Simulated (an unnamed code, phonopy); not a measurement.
```cif
data_cu
_symmetry_space_group_name_H-M 'Fm-3m'
_symmetry_Int_Tables_number 225
_cell_length_a 3.5639
_cell_length_b 3.5639
_cell_length_c 3.5639
_cell_angle_alpha 90.000
_cell_angle_beta 90.000
_cell_angle_gamma 90.000
_cell_volume 45.27
loop_
_atom_site_label
_atom_site_type_symbol
_atom_site_symmetry_multiplicity
_atom_site_Wyckoff_symbol
_atom_site_fract_x
_atom_site_fract_y
_atom_site_fract_z
_atom_site_occupancy
Cu1 Cu 4 a 0.00000 0.00000 0.00000 1
_calc_subject 'Cu (Copper, Fm-3m): phonons against volume'
_calc_method 'DFT PBEsol, scalar-relativistic, plane waves, PAW'
_calc_program 'unnamed code and phonopy 4.10.0'
_calc_settings_of_one_run 'cutoff 420 eV, 24×24×24 k-mesh, Methfessel-Paxton occupations, smearing width 0.2 eV, search for lower states off, 6×6×6 q-mesh, PAW set soft 2'
_calc_cost '14 runs, 79 min in all on 8 threads of Arm Neoverse N1, shared host (the runs of this entry)'
_calc_notes 'The fit leaves out the electrons’ free energy, which adds to C_P and to the expansion of a metal at high temperature.'
_calc_volume_expansion_coefficient_at_300_k '44.84 1e-6/K'
_calc_isothermal_bulk_modulus_at_300_k '156.1 GPa'
_calc_c_p_at_300_k '24.19 J/mol-atom/K'
_calc_grueneisen_parameter_at_300_k '2.059'
_calc_mean_mode_grueneisen_parameter_at_300_k '2.02'
```

[Logs are printed without paths, hosts, clocks, repeated set-up lines and the standing remarks that a program may print on its own settings, such as how far it seeks lower states.]

[Hosts, paths, dates, database ids (printed as entryN), source tags and the programs' standing remarks are cut or masked in the printed files.]

[A step with changed settings may run another functional than the one named; its input shows which.]

[Pressures of single members of a volume series are the stress at the run's cutoff; with an incomplete basis they can lie off −dE/dV of the same runs, and they are not shown converged.]
